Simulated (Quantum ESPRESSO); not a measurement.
# Energy-loss spectra of BAs at finite momentum

What would EELS show for BAs at finite q?

Main program and level: Quantum ESPRESSO 7.5; DFT, PBE, plane waves with norm-conserving potentials (PseudoDojo), scalar-relativistic, Liouville-Lanczos linear response at finite momentum transfer.

**1. Set-up**

It takes space group F-43m (No. 216, cubic). Conventional cell: a = 4.777 Å, b = 4.777 Å, c = 4.777 Å, α = 90.00°, β = 90.00°, γ = 90.00°. As has 4 B at 2.07 Å nearest. Nearest to B lie 4 As at 2.07 Å. Farther neighbours are not listed.

**2. Ground state**

First the ground state: is it a metal or has it a gap?

This step: DFT, PBE, plane waves with norm-conserving potentials (PseudoDojo), scalar-relativistic, ground state (Quantum ESPRESSO 7.5).

File scf.in:

```
&control
  calculation = 'scf'
  prefix = 'x'
  outdir = './tmp'
  pseudo_dir = './'
  verbosity = 'high'
/
&system
  ibrav = 0
  nat = 2
  ntyp = 2
  ecutwfc = 70
  occupations = 'smearing'
  smearing = 'fd'
  degauss = 0.003675
  nbnd = 13
/
&electrons
  conv_thr = 1e-09
  electron_maxstep = 100
/
ATOMIC_SPECIES
  As 1.0 As.upf
  B 1.0 B.upf
CELL_PARAMETERS angstrom
  0.000000000000 2.388500000000 2.388500000000
  2.388500000000 0.000000000000 2.388500000000
  2.388500000000 2.388500000000 0.000000000000
ATOMIC_POSITIONS crystal
  As 0.750000000000 0.750000000000 0.750000000000
  B 0.000000000000 0.000000000000 0.000000000000
K_POINTS automatic
  8 8 8 0 0 0
```

The run is started by

```console
$ mpirun -n 4 pw.x -nk 4 -in scf.in
```

Output:

```text
for quantum simulation of materials; please cite

     using ibrav=0 with symmetry is DISCOURAGED, use correct ibrav instead

     G-vector sticks info
     --------------------
     sticks:   dense  smooth     PW     G-vecs:    dense   smooth      PW
     Sum         769     769    241                14361    14361    2445

     Using Slab Decomposition

     bravais-lattice index     =            0
     lattice parameter (alat)  =       6.3832  a.u.
[...]
hartree contribution      =      60.94993517 Ry
     xc contribution           =     -50.01082013 Ry
     ewald contribution        =    -126.84212275 Ry

     convergence has been achieved in   7 iterations

     XML data file, charge density, pseudopotentials, collected wavefunctions

                                        0.00s GPU  (     248 calls)

=------------------------------------------------------------------------------=
   JOB DONE.
=------------------------------------------------------------------------------=
[key lines of the parts left out:]
!    total energy              =    -218.01060967 Ry
the Fermi energy is    11.9324 ev
```

The job ended after 3 s (4 MPI ranks of Arm Neoverse V2, shared host; peak memory 0.05 GiB).

This step gave:

| Item | Value |
| --- | --- |
| total energy | -218.0 Ry |
| gap on the k-mesh | 1.211 eV |
| direct gap on the mesh | 3.293 eV |

There is a gap, 1.21 eV on this mesh (points off the mesh can give less).

**3. Ground state with the final occupations**

With the gap or the metal settled, the ground state is repeated with the fitting occupations, and the later steps take its density.

Edit scf.in of step 2 so:

```diff
@@ -12,6 +12,3 @@
   ecutwfc = 70
-  occupations = 'smearing'
-  smearing = 'fd'
-  degauss = 0.003675
-  nbnd = 13
+  occupations = 'fixed'
 /
```

The run is started by

```console
$ mpirun -n 4 pw.x -nk 4 -in scf.in
```

Output:

```text
[banner, memory and clock lines left out]

     using ibrav=0 with symmetry is DISCOURAGED, use correct ibrav instead

     G-vector sticks info

     bravais-lattice index     =            0
     lattice parameter (alat)  =       6.3832  a.u.
     unit-cell volume          =     183.9087 (a.u.)^3
     number of atoms/cell      =            2
     number of atomic types    =            2
     number of electrons       =        18.00
     number of Kohn-Sham states=            9
[...]
!    total energy              =    -218.01060967 Ry
     estimated scf accuracy    <          3.9E-10 Ry

     The total energy is the sum of the following terms:
     one-electron contribution =    -102.10753155 Ry
     hartree contribution      =      60.94984613 Ry
     xc contribution           =     -50.01080150 Ry
     ewald contribution        =    -126.84212275 Ry

     convergence has been achieved in   8 iterations

     XML data file, charge density, pseudopotentials, collected wavefunctions

                                        0.00s GPU  (     365 calls)
```

It took 2.8 s on 4 MPI ranks; peak memory 0.05 GiB.

**4. Loss function, TDDFT**

The inverse dielectric function at finite momentum is what electrons and inelastic X-rays measure.

This step: DFT, PBE, plane waves with norm-conserving potentials (PseudoDojo), scalar-relativistic, Liouville-Lanczos linear response at finite momentum transfer (Quantum ESPRESSO 7.5).

File eels.in:

```
&lr_input
  prefix = 'x'
  outdir = './tmp'
  restart = .false.
/
&lr_control
  calculator = 'lanczos'
  itermax = 300
  q1 = 0.16128
  q2 = 0.0
  q3 = 0.0
  approximation = 'TDDFT'
  pseudo_hermitian = .true.
/
```

File spectrum.in:

```
&lr_input
  prefix = 'x'
  outdir = './tmp'
  eels = .true.
  itermax0 = 300
  itermax = 20000
  extrapolation = 'osc'
  epsil = 0.02205
  units = 1
  start = 0.0
  end = 40
  increment = 0.08
/
```

The run is started by

```console
$ mpirun -n 4 turbo_eels.x -nk 4 -in eels.in
$ turbo_spectrum.x -in spectrum.in
```

Output:

```text
[banner, memory and clock lines left out]

     IMPORTANT: XC functional enforced from input :
     Exchange-correlation= PBE
                           (   1   4   3   4   0   0   0)
     Any further DFT definition will be discarded

     G-vector sticks info

     I. Timrov, N. Vast, R. Gebauer, and S. Baroni,
     Electron energy loss and inelastic x-ray scattering cross sections
     from time-dependent density-functional perturbation theory
     Phys. Rev. B 88, 064301 (2013); ibid. 91, 139901 (2015).

     I. Timrov, N. Vast, R. Gebauer, and S. Baroni,
     to time-dependent density-functional perturbation theory
     Comp. Phys. Commun. 196, 460 (2015).

     O. Motornyi, N. Vast, I. Timrov, O. Baseggio, S. Baroni, and A. Dal Corso
     Electron energy loss spectroscopy of bulk gold with ultrasoft
     pseudopotentials and the Liouville-Lanczos method
     Phys. Rev. B  102, 035156 (2020).

     Using the TDDFT approximation

     Transferred momentum: q = (   0.16128   0.00000   0.00000  ) in units 2*pi/a

     G-vector sticks info

     bravais-lattice index     =            0
     lattice parameter (alat)  =       6.3832  a.u.
     unit-cell volume          =     183.9087 (a.u.)^3
     number of atoms/cell      =            2
     number of atomic types    =            2
     number of electrons       =        18.00
     number of Kohn-Sham states=            9
     kinetic-energy cutoff     =      70.0000  Ry
     charge density cutoff     =     280.0000  Ry
     Exchange-correlation= PBE
                           (   1   4   3   4   0   0   0)

     celldm(1)=   6.383210  celldm(2)=   0.000000  celldm(3)=   0.000000
     celldm(4)=   0.000000  celldm(5)=   0.000000  celldm(6)=   0.000000

     crystal axes: (cart. coord. in units of alat)
               a(1) = (   0.000000   0.707107   0.707107 )
               a(2) = (   0.707107   0.000000   0.707107 )
               a(3) = (   0.707107   0.707107   0.000000 )

     reciprocal axes: (cart. coord. in units 2 pi/alat)
               b(1) = ( -0.707107  0.707107  0.707107 )
               b(2) = (  0.707107 -0.707107  0.707107 )
               b(3) = (  0.707107  0.707107 -0.707107 )

     ./As.upf
     Pseudo is Norm-conserving + core correction, Zval = 15.0
     Generated using ONCVPSP code by D. R. Hamann
     Using radial grid of 1358 points,  6 beta functions with:
                l(1) =   0
                l(2) =   0
                l(3) =   1
                l(4) =   1
                l(5) =   2
                l(6) =   2

     ./B.upf
     Pseudo is Norm-conserving + core correction, Zval =  3.0
     Generated using ONCVPSP code by D. R. Hamann
     Using radial grid of 1534 points,  4 beta functions with:
                l(1) =   0
                l(2) =   0
                l(3) =   1
                l(4) =   1

     atomic species   valence    mass     pseudopotential
     As               15.00     1.00000     As( 1.00)
     B                 3.00     1.00000     B ( 1.00)

     24 Sym. Ops. (no inversion) found

   Cartesian axes

     site n.     atom                  positions (alat units)
         1        As     tau(   1) = (   1.0606602   1.0606602   1.0606602  )
         2        B      tau(   2) = (   0.0000000   0.0000000   0.0000000  )

     number of k points=   328

     Number of k-points >= 100: set verbosity='high' to print them.

     Dense  grid:    14361 G-vectors     FFT dimensions: (  36,  36,  36)

     The potential is recalculated from file :

     Starting wfcs are   13 atomic wfcs

     Band Structure Calculation
     Davidson diagonalization with overlap

     ethr =  1.00E-11,  avg # of iterations = 12.9

     End of band structure calculation

     Number of k-points >= 100: set verbosity='high' to print the bands.

     highest occupied level (ev):    11.3445

     XML data file, pseudopotentials, collected wavefunctions

     bravais-lattice index     =            0
     lattice parameter (a_0)   =       6.3832  a.u.
     unit-cell volume          =     183.9087 (a.u.)^3
     number of atoms/cell      =            2
     number of atomic types    =            2
     kinetic-energy cut-off    =      70.0000  Ry
     charge density cut-off    =     280.0000  Ry
     Exchange-correlation= PBE
                           (   1   4   3   4   0   0   0)

     celldm(1)=    6.38321  celldm(2)=    0.00000  celldm(3)=    0.00000
     celldm(4)=    0.00000  celldm(5)=    0.00000  celldm(6)=    0.00000

     crystal axes: (cart. coord. in units of a_0)
               a(1) = (  0.0000  0.7071  0.7071 )
               a(2) = (  0.7071  0.0000  0.7071 )
               a(3) = (  0.7071  0.7071  0.0000 )

     reciprocal axes: (cart. coord. in units 2 pi/a_0)
               b(1) = ( -0.7071  0.7071  0.7071 )
               b(2) = (  0.7071 -0.7071  0.7071 )
               b(3) = (  0.7071  0.7071 -0.7071 )

     Atoms inside the unit cell:

   Cartesian axes

     site n.  atom      mass           positions (a_0 units)
        1     As      1.0000   tau( 1) = (    1.06066    1.06066    1.06066  )
        2     B       1.0000   tau( 2) = (    0.00000    0.00000    0.00000  )

      4 Sym.Ops. (no q -> -q+G )

                                    s                        frac. trans.

      isym =  1     identity

 cryst.   s( 1) = (     1          0          0      )
                  (     0          1          0      )
                  (     0          0          1      )

 cart.    s( 1) = (  1.0000000 -0.0000000  0.0000000 )
                  ( -0.0000000  1.0000000  0.0000000 )
                  ( -0.0000000  0.0000000  1.0000000 )

 cryst.   s( 2) = (    -1          0          0      )
                  (    -1          0          1      )
                  (    -1          1          0      )

 cart.    s( 2) = (  1.0000000  0.0000000 -0.0000000 )
                  ( -0.0000000 -1.0000000 -0.0000000 )
                  ( -0.0000000 -0.0000000 -1.0000000 )

 cryst.   s( 3) = (    -1          0          0      )
                  (    -1          1          0      )
                  (    -1          0          1      )

 cart.    s( 3) = (  1.0000000 -0.0000000  0.0000000 )
                  ( -0.0000000 -0.0000000 -1.0000000 )
                  ( -0.0000000 -1.0000000 -0.0000000 )

 cryst.   s( 4) = (     1          0          0      )
                  (     0          0          1      )
                  (     0          1          0      )

 cart.    s( 4) = (  1.0000000  0.0000000 -0.0000000 )
                  ( -0.0000000  0.0000000  1.0000000 )
                  ( -0.0000000  1.0000000  0.0000000 )

     G cutoff =  288.9858  (  14361 G-vectors)     FFT grid: ( 36, 36, 36)
     number of k points=   328
                       cart. coord. in units 2pi/a_0
        k(    1) = (   0.0000000   0.0000000   0.0000000), wk =   0.0039062
        k(    2) = (   0.1612800   0.0000000   0.0000000), wk =   0.0000000
        k(    3) = (   0.0883883   0.0883883  -0.0883883), wk =   0.0078125
        k(    4) = (   0.2496683   0.0883883  -0.0883883), wk =   0.0000000
        k(    5) = (   0.1767767   0.1767767  -0.1767767), wk =   0.0078125
        k(    6) = (   0.3380567   0.1767767  -0.1767767), wk =   0.0000000
        k(    7) = (   0.2651650   0.2651650  -0.2651650), wk =   0.0078125
        k(    8) = (   0.4264450   0.2651650  -0.2651650), wk =   0.0000000
        k(    9) = (  -0.3535534  -0.3535534   0.3535534), wk =   0.0078125
        k(   10) = (  -0.1922734  -0.3535534   0.3535534), wk =   0.0000000
        k(   11) = (   0.1767767   0.0000000   0.0000000), wk =   0.0039062
        k(   12) = (   0.3380567   0.0000000   0.0000000), wk =   0.0000000
        k(   13) = (   0.2651650   0.0883883  -0.0883883), wk =   0.0078125
        k(   14) = (   0.4264450   0.0883883  -0.0883883), wk =   0.0000000
        k(   15) = (   0.3535534   0.1767767  -0.1767767), wk =   0.0078125
        k(   16) = (   0.5148334   0.1767767  -0.1767767), wk =   0.0000000
[...]
k(  321) = (   0.1767767  -0.0000000  -0.7071068), wk =   0.0078125
        k(  322) = (   0.3380567  -0.0000000  -0.7071068), wk =   0.0000000
        k(  323) = (  -0.1767767  -0.0000000   0.7071068), wk =   0.0078125
        k(  324) = (  -0.0154967  -0.0000000   0.7071068), wk =   0.0000000
        k(  325) = (  -0.0000000  -0.7071068   0.1767767), wk =   0.0156250
        k(  326) = (   0.1612800  -0.7071068   0.1767767), wk =   0.0000000
        k(  327) = (   0.3535534   0.0000000  -0.7071068), wk =   0.0078125
        k(  328) = (   0.5148334   0.0000000  -0.7071068), wk =   0.0000000

     ./As.upf
     Pseudo is Norm-conserving + core correction, Zval = 15.0
     Generated using ONCVPSP code by D. R. Hamann
     Using radial grid of 1358 points,  6 beta functions with:
                l(1) =   0
                l(2) =   0
                l(3) =   1
                l(4) =   1
                l(5) =   2
                l(6) =   2

     ./B.upf
     Pseudo is Norm-conserving + core correction, Zval =  3.0
     Generated using ONCVPSP code by D. R. Hamann
     Using radial grid of 1534 points,  4 beta functions with:
                l(1) =   0
                l(2) =   0
                l(3) =   1
                l(4) =   1

     LANCZOS LINEAR-RESPONSE SPECTRUM CALCULATION

     Using the pseudo-Hermitian Lanczos algorithm

     Number of Lanczos iterations =    300

     Lanczos iteration:      1
     alpha(00000001)=  0.000000
     beta (00000001)=  0.723346
     gamma(00000001)=  0.723346
     z1=       1  0.000000000000000E+00  0.000000000000000E+00

     Lanczos iteration:      2
     alpha(00000002)=  0.000000
     beta (00000002)= 22.568067
     gamma(00000002)= 22.568067
     z1=       1  0.320517456581454E-01 -0.196230634999277E-18

     Lanczos iteration:      3
     alpha(00000003)=  0.000000
     beta (00000003)= 26.868001
     gamma(00000003)= 26.868001
     z1=       1  0.000000000000000E+00  0.000000000000000E+00

     Lanczos iteration:      4
     alpha(00000004)=  0.000000
     beta (00000004)= 33.777148
     gamma(00000004)= 33.777148
     z1=       1 -0.254955314847164E-01 -0.108742937132327E-14

     Lanczos iteration:      5
     alpha(00000005)=  0.000000
     beta (00000005)= 39.115498
     gamma(00000005)= 39.115498
     z1=       1  0.000000000000000E+00  0.000000000000000E+00

     Lanczos iteration:      6
     alpha(00000006)=  0.000000
     beta (00000006)= 39.206719
     gamma(00000006)= 39.206719
     z1=       1  0.254362112328513E-01  0.190173736278780E-14

     Lanczos iteration:      7
     alpha(00000007)=  0.000000
     beta (00000007)= 37.841906
     gamma(00000007)= 37.841906
     z1=       1  0.000000000000000E+00  0.000000000000000E+00

     Lanczos iteration:      8
     alpha(00000008)=  0.000000
     beta (00000008)= 33.511670
     gamma(00000008)= 33.511670
     z1=       1 -0.287229706422521E-01 -0.277546340855685E-14

     Lanczos iteration:      9
     alpha(00000009)=  0.000000
     beta (00000009)= 35.223659
     gamma(00000009)= 35.223659
     z1=       1  0.000000000000000E+00  0.000000000000000E+00

     Lanczos iteration:     10
     alpha(00000010)=  0.000000
     beta (00000010)= 33.112238
     gamma(00000010)= 33.112238
     z1=       1  0.305545077706853E-01  0.307536603791385E-14

[... 280 further cycles ...]
     Lanczos iteration:    291
     alpha(00000291)=  0.000000
     beta (00000291)= 35.675497
     gamma(00000291)= 35.675497
     z1=       1  0.000000000000000E+00  0.000000000000000E+00

     Lanczos iteration:    292
     alpha(00000292)=  0.000000
     beta (00000292)= 36.027449
     gamma(00000292)= 36.027449
     z1=       1 -0.248619823086933E-02 -0.290078477595745E-13

     Lanczos iteration:    293
     alpha(00000293)=  0.000000
     beta (00000293)= 35.875268
     gamma(00000293)= 35.875268
     z1=       1  0.000000000000000E+00  0.000000000000000E+00

     Lanczos iteration:    294
     alpha(00000294)=  0.000000
     beta (00000294)= 35.908723
     gamma(00000294)= 35.908723
     z1=       1  0.248388194952231E-02  0.285092409681403E-13

     Lanczos iteration:    295
     alpha(00000295)=  0.000000
     beta (00000295)= 35.787846
     gamma(00000295)= 35.787846
     z1=       1  0.000000000000000E+00  0.000000000000000E+00

     Lanczos iteration:    296
     alpha(00000296)=  0.000000
     beta (00000296)= 35.807375
     gamma(00000296)= 35.807375
     z1=       1 -0.248252719383524E-02 -0.280027576173296E-13

     Lanczos iteration:    297
     alpha(00000297)=  0.000000
     beta (00000297)= 35.722984
     gamma(00000297)= 35.722984
     z1=       1  0.000000000000000E+00  0.000000000000000E+00

     Lanczos iteration:    298
     alpha(00000298)=  0.000000
     beta (00000298)= 36.036689
     gamma(00000298)= 36.036689
     z1=       1  0.246091643888684E-02  0.272203947885652E-13

     Lanczos iteration:    299
     alpha(00000299)=  0.000000
     beta (00000299)= 35.668064
     gamma(00000299)= 35.668064
     z1=       1  0.000000000000000E+00  0.000000000000000E+00

     Lanczos iteration:    300
     alpha(00000300)=  0.000000
     beta (00000300)= 35.856564
     gamma(00000300)= 35.856564
     z1=       1 -0.244797928112433E-02 -0.265123853589438E-13
     End of Lanczos iterations

     Finished linear response calculation...

                                        0.00s GPU  (     150 calls)
                                        0.00s GPU  (    6150 calls)

     US routines

     EELS routines
                                        0.00s GPU  (     150 calls)
```

Elapsed: 2.7 min, on 4 MPI ranks; peak memory 0.17 GiB.

This step gave:

```
f-sum rule violated by                                    : 64.41 %
centre of weight of the strongest loss peak in the window : 21.12 eV
```

[end of part 1 of 2]

[Machine, clock, banner and «Message from routine» lines are left out of the logs.]

[Logs are printed without paths, hosts, clocks, repeated set-up lines and the standing remarks that a program may print on its own settings, such as how far it seeks lower states.]

[Hosts, paths, dates, database ids (printed as entryN), source tags and the programs' standing remarks are cut or masked in the printed files.]
